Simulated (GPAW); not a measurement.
Consider MgSe (Fm-3m).

```xyz
2
Lattice="0.0000 2.7255 2.7255 2.7255 0.0000 2.7255 2.7255 2.7255 0.0000" Properties=species:S:1:pos:R:3 pbc="T T T"
Se    2.7255    2.7255    2.7255
Mg    0.0000    0.0000    0.0000
```

Absorber: atom 1, with 6 Mg at 2.73 Å (octahedral, site symmetry m-3m). Method: GPAW, revPBE, full core hole (charged cell), 8-atom cell with 5.5 Å between holes, 4×4×4 k points, dipole transitions, Gaussian full width 2.33 eV up to 4 eV, rising linearly to 3.5 eV at 25 eV.

The database entry behind the starting cell differs from later determinations by our own check (0.1 to 0.3 % short, probably kX units), so it need not match the best structure at ambient conditions.

Question: What does the Se K edge look like?

Main maxima up to 28 eV above the zero (height): 6.6 eV (1.79) and 15.8 eV (1.17). A K edge sees empty p states on the absorber. 

The Se K spectrum (energy from the lowest empty level; intensity scaled to a mean of 1 over the first 20 eV):

```
E (eV)  intensity
  -2.0       0.00
  -1.5       0.00
  -1.0       0.01
  -0.5       0.03
   0.0       0.08
   0.5       0.16
   1.0       0.27
   1.5       0.43
   2.0       0.59
   2.5       0.75
   3.0       0.89
   3.5       1.02
   4.0       1.15
   4.5       1.30
   5.0       1.46
   5.5       1.61
   6.0       1.73
   6.5       1.79
   7.0       1.77
   7.5       1.66
   8.0       1.49
   8.5       1.31
   9.0       1.14
   9.5       1.00
  10.0       0.89
  10.5       0.80
  11.0       0.73
  11.5       0.68
  12.0       0.65
  12.5       0.65
  13.0       0.68
  13.5       0.75
  14.0       0.86
  14.5       0.98
  15.0       1.09
  15.5       1.15
  16.0       1.16
  16.5       1.13
  17.0       1.07
  17.5       1.01
  18.0       0.96
  18.5       0.91
  19.0       0.86
  19.5       0.80
  20.0       0.76
  20.5       0.73
  21.0       0.73
  21.5       0.73
  22.0       0.74
  22.5       0.74
  23.0       0.73
  23.5       0.72
  24.0       0.72
  24.5       0.73
  25.0       0.75
  25.5       0.77
  26.0       0.80
  26.5       0.82
  27.0       0.83
  27.5       0.84
  28.0       0.86
  28.5       0.88
  29.0       0.90
```

The script folds with a Gaussian, whereas the core hole's own line is a Lorentzian, so the onset is too steep and the first peak too high. The holes are only 5.5 Å apart, so the shape is probably not converged with cell size; no larger cell was run here. The structure is a published determination, not relaxed.

Run times and hardware (GPAW, revPBE, MgSe, cutoff 430 eV), all on 2 MPI ranks of Arm Neoverse V2, shared host:

| run | atoms | k-mesh | spectrum's k-mesh | empty bands | core hole | wall time |
| --- | --- | --- | --- | --- | --- | --- |
| SCF | 2 | 8×8×8 | – | – | – | 4.8 s |
| core-level spectrum | 8 | 4×4×4 | 4×4×4 | 99 | FCH | 62 s |

[Banner, clock and machine lines of the logs are left out without a mark of their own.]

[Logs are printed without paths, hosts, clocks, repeated set-up lines and the standing remarks that a program may print on its own settings, such as how far it seeks lower states.]

[Hosts, paths, dates, database ids (printed as entryN), source tags and the programs' standing remarks are cut or masked in the printed files.]

[Lists of maxima count a maximum above −3 eV only where it reaches 4 % of the highest in the window and stands out from its surroundings by 2 % of it (1.5 % where it reaches 55 %); shoulders and weaker maxima are passed over, and of the rest the first, up to two pre-edge ones and the few strongest are named.]
